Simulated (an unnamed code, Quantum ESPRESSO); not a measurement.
# NaCl (Pm-3m): third-order response

Wanted: vibrational spectra of NaCl (Pm-3m) from linear and non-linear response.

Method: DFT LDA, scalar-relativistic, plane waves, PseudoDojo norm-conserving pseudopotentials, in Quantum ESPRESSO 8.0 development, patched.

### 1. The structure

It takes space group Pm-3m (No. 221, cubic). Conventional cell: a = 3.502 Å, b = 3.502 Å, c = 3.502 Å, α = 90.00°, β = 90.00°, γ = 90.00°. Nearest to Na lie 8 Cl at 3.03 Å. Cl has 8 Na at 3.03 Å nearest. Farther neighbours and most contacts between anions are not listed.

Coordinates:

```cif
data_structure
_symmetry_space_group_name_H-M 'P 1'
_symmetry_Int_Tables_number 1
_cell_length_a 3.5022
_cell_length_b 3.5022
_cell_length_c 3.5022
_cell_angle_alpha 90.000
_cell_angle_beta 90.000
_cell_angle_gamma 90.000
_cell_volume 42.96
loop_
_atom_site_label
_atom_site_type_symbol
_atom_site_fract_x
_atom_site_fract_y
_atom_site_fract_z
_atom_site_occupancy
Na1 Na 0.00000 0.00000 0.00000 1
Cl2 Cl 0.50000 0.50000 0.50000 1
```

### 2. A probe with smearing

Before anything dear is run, a loose run with smearing shows whether this is a metal and how far the cell is from rest.

File probe.in:

```
&control
   calculation = 'scf'
   prefix = 'x'
   outdir = './tmp'
   pseudo_dir = './pseudo'
   tprnfor = .true.
   tstress = .true.
   verbosity = 'high'
/
&system
   ibrav = 1
   celldm(1) = 6.61817994
   nat = 2
   ntyp = 2
   ecutwfc = 88.0
   occupations = 'smearing'
   smearing = 'gaussian'
   degauss = 0.01
/
&electrons
   conv_thr = 1.0d-07
   mixing_beta = 0.7
   electron_maxstep = 100
/
ATOMIC_SPECIES
 Na     22.9898  Na.upf
 Cl     35.4500  Cl.upf
ATOMIC_POSITIONS crystal
 Na     0.000000000   0.000000000   0.000000000
 Cl     0.500000000   0.500000000   0.500000000
K_POINTS automatic
 6 6 6 0 0 0
```

Started as:

```
> OMP_NUM_THREADS=1 mpirun -n 2 pw.x -nk 2 -in probe.in > probe.out
```

The log of the run:

```text
[banners, grids, parts of the stress and lines that vanish by symmetry left out]
Program PWSCF v.8.0dev
     bravais-lattice index     =            1
     lattice parameter (alat)  =       6.6182  a.u.
[...]
kinetic-energy cutoff     =      88.0000  Ry
     charge density cutoff     =     352.0000  Ry
     scf convergence threshold =      1.0E-07
[...]
Exchange-correlation= SLA-PW-NOGX-NOGC
                           (   1   4   0   0   0   0   0)
[...]
48 Sym. Ops., with inversion, found
[...]
(     0          1          0      )
                  (     0          0          1      )
[...]
(  0.0000000  1.0000000  0.0000000 )
                  (  0.0000000  0.0000000  1.0000000 )
[...]
(     0         -1          0      )
                  (     0          0          1      )
[...]
(  0.0000000 -1.0000000  0.0000000 )
[...]
(     0          0          1      )
                  (     1          0          0      )
[...]
( -1.0000000  0.0000000  0.0000000 )
                  (  0.0000000  1.0000000  0.0000000 )
[...]
number of k points=    20  Gaussian smearing, width (Ry)=  0.0100
[...]
End of self-consistent calculation
[...]
the Fermi energy is     3.9246 ev
!    total energy              =    -124.27408618 Ry
[...]
convergence has been achieved in   6 iterations
[...]
atom    1 type  1   force =     0.00000000    0.00000000    0.00000000
     atom    2 type  2   force =     0.00000000    0.00000000    0.00000000
[...]
Total force =     0.000000     Total SCF correction =     0.000000
[...]
total   stress  (Ry/bohr**3)                   (kbar)     P=      -30.46
[...]
XML data file, charge density, pseudopotentials, collected wavefunctions

   JOB DONE.
```

It took 5.3 s on 2 MPI ranks of Intel Xeon Platinum 8375C at 2.90GHz (Ice Lake), shared host; 10 s of CPU time.

This step gave:

```yaml
volume_per_atom: 21.48 Å³
pressure: -3.046 GPa
gap_on_the_k_mesh: 3.602 eV
```

A gap of 3.6 eV opens on this mesh, so the crystal is taken as an insulator; the start stands at -3.0 GPa.

### 3. Relaxation

The relaxation runs at a cutoff a fifth above that of the response, since stress converges more slowly with the basis than frequencies do. Forces and stress are brought to rest with tight thresholds.

File relax.in:

```
&control
   calculation = 'vc-relax'
   prefix = 'x'
   outdir = './tmp'
   pseudo_dir = './pseudo'
   tprnfor = .true.
   tstress = .true.
   forc_conv_thr = 2.0d-05
   etot_conv_thr = 1.0d-07
   nstep = 40
/
&system
   ibrav = 1
   celldm(1) = 6.61817994
   nat = 2
   ntyp = 2
   ecutwfc = 106
   occupations = 'fixed'
   nbnd = 10
/
&electrons
   conv_thr = 1.0d-11
   mixing_beta = 0.7
   electron_maxstep = 100
/
&ions
/
&cell
   press_conv_thr = 0.2
/
ATOMIC_SPECIES
 Na     22.9898  Na.upf
 Cl     35.4500  Cl.upf
ATOMIC_POSITIONS crystal
 Na     0.000000000   0.000000000   0.000000000
 Cl     0.500000000   0.500000000   0.500000000
K_POINTS automatic
 6 6 6 0 0 0
```

Started as:

```
> OMP_NUM_THREADS=1 mpirun -n 2 pw.x -nk 2 -in relax.in > relax.out
```

The log of the run:

```text
[banners, grids, parts of the stress and lines that vanish by symmetry left out]
[banner, memory and clock lines left out]
Program PWSCF v.8.0dev

[...]
kinetic-energy cutoff     =     106.0000  Ry
     charge density cutoff     =     424.0000  Ry
     scf convergence threshold =      1.0E-11
[...]
energy convergence thresh.=      1.0E-07
     force convergence thresh. =      2.0E-05
     press convergence thresh. =      2.0E-01
     Exchange-correlation= SLA-PW-NOGX-NOGC
                           (   1   4   0   0   0   0   0)
[...]
48 Sym. Ops., with inversion, found
[...]
number of k points=    20
[...]
End of self-consistent calculation
[...]
highest occupied, lowest unoccupied level (ev):     2.0610    5.6629
!    total energy              =    -124.27410978 Ry
[...]
convergence has been achieved in   9 iterations
[...]
atom    1 type  1   force =     0.00000000    0.00000000    0.00000000
     atom    2 type  2   force =     0.00000000    0.00000000    0.00000000
     Total force =     0.000000     Total SCF correction =     0.000000
[...]
total   stress  (Ry/bohr**3)                   (kbar)     P=      -30.70
[...]
number of bfgs steps    =   0
[...]
CELL_PARAMETERS (alat=  6.61817994)
[...]
ATOMIC_POSITIONS (crystal)
Na               0.0000000000        0.0000000000        0.0000000000
Cl               0.5000000000        0.5000000000        0.5000000000
[...]
New effective cutoffs (rho, wfc):  428.08  107.10
[...]
End of self-consistent calculation
[...]
highest occupied, lowest unoccupied level (ev):     2.2006    5.8523
!    total energy              =    -124.27500390 Ry
[...]
convergence has been achieved in   7 iterations
[...]
atom    1 type  1   force =     0.00000000    0.00000000    0.00000000
     atom    2 type  2   force =     0.00000000    0.00000000    0.00000000
     Total force =     0.000000     Total SCF correction =     0.000000
[...]
total   stress  (Ry/bohr**3)                   (kbar)     P=      -27.54
[...]
number of bfgs steps    =   1
[...]
WARNING: bfgs curvature condition failed, Theta= 0.901
[...]
CELL_PARAMETERS (alat=  6.61817994)
[...]
ATOMIC_POSITIONS (crystal)
Na               0.0000000000        0.0000000000        0.0000000000
Cl               0.5000000000        0.5000000000        0.5000000000
[...]
New effective cutoffs (rho, wfc):  434.89  108.80
[...]
End of self-consistent calculation
[...]
highest occupied, lowest unoccupied level (ev):     2.4169    6.1464
!    total energy              =    -124.27613723 Ry
[...]
convergence has been achieved in   8 iterations
[...]
atom    1 type  1   force =     0.00000000    0.00000000    0.00000000
     atom    2 type  2   force =     0.00000000    0.00000000    0.00000000
     Total force =     0.000000     Total SCF correction =     0.000000
[...]
total   stress  (Ry/bohr**3)                   (kbar)     P=      -22.23
[...]
number of bfgs steps    =   2
[...]
CELL_PARAMETERS (alat=  6.61817994)
[...]
ATOMIC_POSITIONS (crystal)
[...]
New effective cutoffs (rho, wfc):  445.42  111.44
[...]
End of self-consistent calculation
[...]
atom    2 type  2   force =     0.00000000    0.00000000    0.00000000
     Total force =     0.000000     Total SCF correction =     0.000000
[...]
total   stress  (Ry/bohr**3)                   (kbar)     P=      -12.85
[...]
number of bfgs steps    =   3
[...]
CELL_PARAMETERS (alat=  6.61817994)
[...]
ATOMIC_POSITIONS (crystal)
[...]
New effective cutoffs (rho, wfc):  459.63  114.99
[...]
End of self-consistent calculation
[...]
highest occupied, lowest unoccupied level (ev):     3.2287    7.2590
!    total energy              =    -124.27779267 Ry
[...]
convergence has been achieved in   7 iterations
[...]
atom    1 type  1   force =     0.00000000    0.00000000    0.00000000
     atom    2 type  2   force =     0.00000000    0.00000000    0.00000000
     Total force =     0.000000     Total SCF correction =     0.000000
[...]
total   stress  (Ry/bohr**3)                   (kbar)     P=        2.30
[...]
number of bfgs steps    =   4
[...]
CELL_PARAMETERS (alat=  6.61817994)
[...]
ATOMIC_POSITIONS (crystal)
[...]
New effective cutoffs (rho, wfc):  457.49  114.45
[...]
End of self-consistent calculation
[...]
highest occupied, lowest unoccupied level (ev):     3.1569    7.1601
!    total energy              =    -124.27780555 Ry
[...]
convergence has been achieved in   7 iterations
[...]
atom    1 type  1   force =     0.00000000    0.00000000    0.00000000
     atom    2 type  2   force =     0.00000000    0.00000000    0.00000000
     Total force =     0.000000     Total SCF correction =     0.000000
[...]
total   stress  (Ry/bohr**3)                   (kbar)     P=       -0.18
[...]
number of bfgs steps    =   5
[...]
CELL_PARAMETERS (alat=  6.61817994)
[...]
ATOMIC_POSITIONS (crystal)
[...]
New effective cutoffs (rho, wfc):  457.64  114.49
[...]
End of self-consistent calculation
[...]
highest occupied, lowest unoccupied level (ev):     3.1620    7.1671
!    total energy              =    -124.27780562 Ry
[...]
convergence has been achieved in   5 iterations
[...]
atom    1 type  1   force =     0.00000000    0.00000000    0.00000000
     atom    2 type  2   force =     0.00000000    0.00000000    0.00000000
     Total force =     0.000000     Total SCF correction =     0.000000
[...]
total   stress  (Ry/bohr**3)                   (kbar)     P=       -0.00
[...]
bfgs converged in   7 scf cycles and   6 bfgs steps
[...]
End of BFGS Geometry Optimization
     Final enthalpy           =    -124.2778056247 Ry
     File ./tmp/x.bfgs deleted, as requested
[...]
CELL_PARAMETERS (alat=  6.61817994)
[...]
ATOMIC_POSITIONS (crystal)
Na               0.0000000000        0.0000000000        0.0000000000
Cl               0.5000000000        0.5000000000        0.5000000000
[...]
Final scf calculation at the relaxed structure.
[...]
kinetic-energy cutoff     =     106.0000  Ry
     charge density cutoff     =     424.0000  Ry
     scf convergence threshold =      1.0E-13
[...]
press convergence thresh. =      2.0E-01
     Exchange-correlation= SLA-PW-NOGX-NOGC
                           (   1   4   0   0   0   0   0)
[...]
48 Sym. Ops., with inversion, found
[...]
number of k points=    20
[...]
End of self-consistent calculation
[...]
highest occupied, lowest unoccupied level (ev):     3.1620    7.1671
!    total energy              =    -124.27780249 Ry
[...]
convergence has been achieved in  10 iterations
[...]
atom    1 type  1   force =     0.00000000    0.00000000    0.00000000
     atom    2 type  2   force =     0.00000000    0.00000000    0.00000000
     Total force =     0.000000     Total SCF correction =     0.000000
[...]
total   stress  (Ry/bohr**3)                   (kbar)     P=        0.01
[...]
XML data file, charge density, pseudopotentials, collected wavefunctions
```

Elapsed: 38 s, on 2 MPI ranks; 77 s of CPU time.

Step by step:

| step | energy less that of the first step (eV) | largest force (eV/Å) | pressure (GPa) | volume (Å³) |
| --- | --- | --- | --- | --- |
| 1 | 0.0000 | 0.0000 | -3.07 | 42.96 |
| 2 | -0.0122 | 0.0000 | -2.75 | 42.29 |
| 3 | -0.0276 | 0.0000 | -2.22 | 41.30 |
| 4 | -0.0437 | 0.0000 | -1.28 | 39.84 |
| 5 | -0.0501 | 0.0000 | 0.23 | 38.01 |
| 6 | -0.0503 | 0.0000 | -0.02 | 38.28 |
| 7 | -0.0503 | 0.0000 | 0.00 | 38.26 |
| 8 | -0.0502 | 0.0000 | 0.00 | 38.26 |

| conventional cell, symmetrised | before | after | change |
| --- | --- | --- | --- |
| a (Å) | 3.502 | 3.370 | -3.8 % |
| b (Å) | 3.502 | 3.370 | -3.8 % |
| c (Å) | 3.502 | 3.370 | -3.8 % |
| volume (Å³/atom) | 21.48 | 19.13 | -10.9 % |

Final coordinates:

```xyz
2
Lattice="3.3695 0.0000 0.0000 0.0000 3.3695 0.0000 0.0000 0.0000 3.3695" Properties=species:S:1:pos:R:3 pbc="T T T"
Na    0.0000    0.0000    0.0000
Cl    1.6848    1.6848    1.6848
```

The last row of the table of steps is pw.x's closing run on a basis chosen anew for the final cell, so its energy can jump.

This step gave:

| Property | Result |
| --- | --- |
| volume per atom | 19.13 Å³ |
| pressure | 0.001 GPa |
| gap on the k-mesh | 4.005 eV |

The volume changes by -10.9 % from the cell with which this run began.

### 4. Ground state

The response is built on this ground state, so it is converged far tighter than an energy would need. With a gap, occupations are fixed, which also allows the response to an electric field.

File scf.in:

```
&control
   calculation = 'scf'
   prefix = 'x'
   outdir = './tmp'
   pseudo_dir = './pseudo'
   tprnfor = .true.
   tstress = .true.
/
&system
   ibrav = 1
   celldm(1) = 6.3674504
   nat = 2
   ntyp = 2
   ecutwfc = 88.0
   occupations = 'fixed'
   nbnd = 10
/
&electrons
   conv_thr = 1.0d-12
   mixing_beta = 0.7
   electron_maxstep = 100
/
ATOMIC_SPECIES
 Na     22.9898  Na.upf
 Cl     35.4500  Cl.upf
ATOMIC_POSITIONS crystal
 Na     0.000000000   0.000000000   0.000000000
 Cl     0.500000000   0.500000000   0.500000000
K_POINTS automatic
 8 8 8 0 0 0
```

Started as:

```
> OMP_NUM_THREADS=1 mpirun -n 2 pw.x -nk 2 -in scf.in > scf.out
```

The log of the run:

```text
[banners, grids, parts of the stress and lines that vanish by symmetry left out]
[banner, memory and clock lines left out]
Program PWSCF v.8.0dev

[...]
kinetic-energy cutoff     =      88.0000  Ry
     charge density cutoff     =     352.0000  Ry
     scf convergence threshold =      1.0E-12
[...]
Exchange-correlation= SLA-PW-NOGX-NOGC
                           (   1   4   0   0   0   0   0)
[...]
48 Sym. Ops., with inversion, found
[...]
number of k points=    35
[...]
End of self-consistent calculation
[...]
highest occupied, lowest unoccupied level (ev):     3.1611    7.1670
!    total energy              =    -124.27782341 Ry
[...]
convergence has been achieved in   9 iterations
[...]
atom    1 type  1   force =     0.00000000    0.00000000    0.00000000
     atom    2 type  2   force =     0.00000000    0.00000000    0.00000000
     Total force =     0.000000     Total SCF correction =     0.000000
[...]
total   stress  (Ry/bohr**3)                   (kbar)     P=       -0.09
[...]
XML data file, charge density, pseudopotentials, collected wavefunctions
```

Run time: 7.7 s. Hardware: 2 MPI ranks; 15 s of CPU time.

This step gave:

```yaml
pressure: -0.009 GPa
gap_on_the_k_mesh: 4.006 eV
```

The cell stands at -0.009 GPa, close enough for phonons.

[end of part 1 of 3]

[Host names and launcher messages were left out of these logs when they were recorded.]

[Logs are printed without paths, hosts, clocks, repeated set-up lines and the standing remarks that a program may print on its own settings, such as how far it seeks lower states.]

[Hosts, paths, dates, database ids (printed as entryN), source tags and the programs' standing remarks are cut or masked in the printed files.]
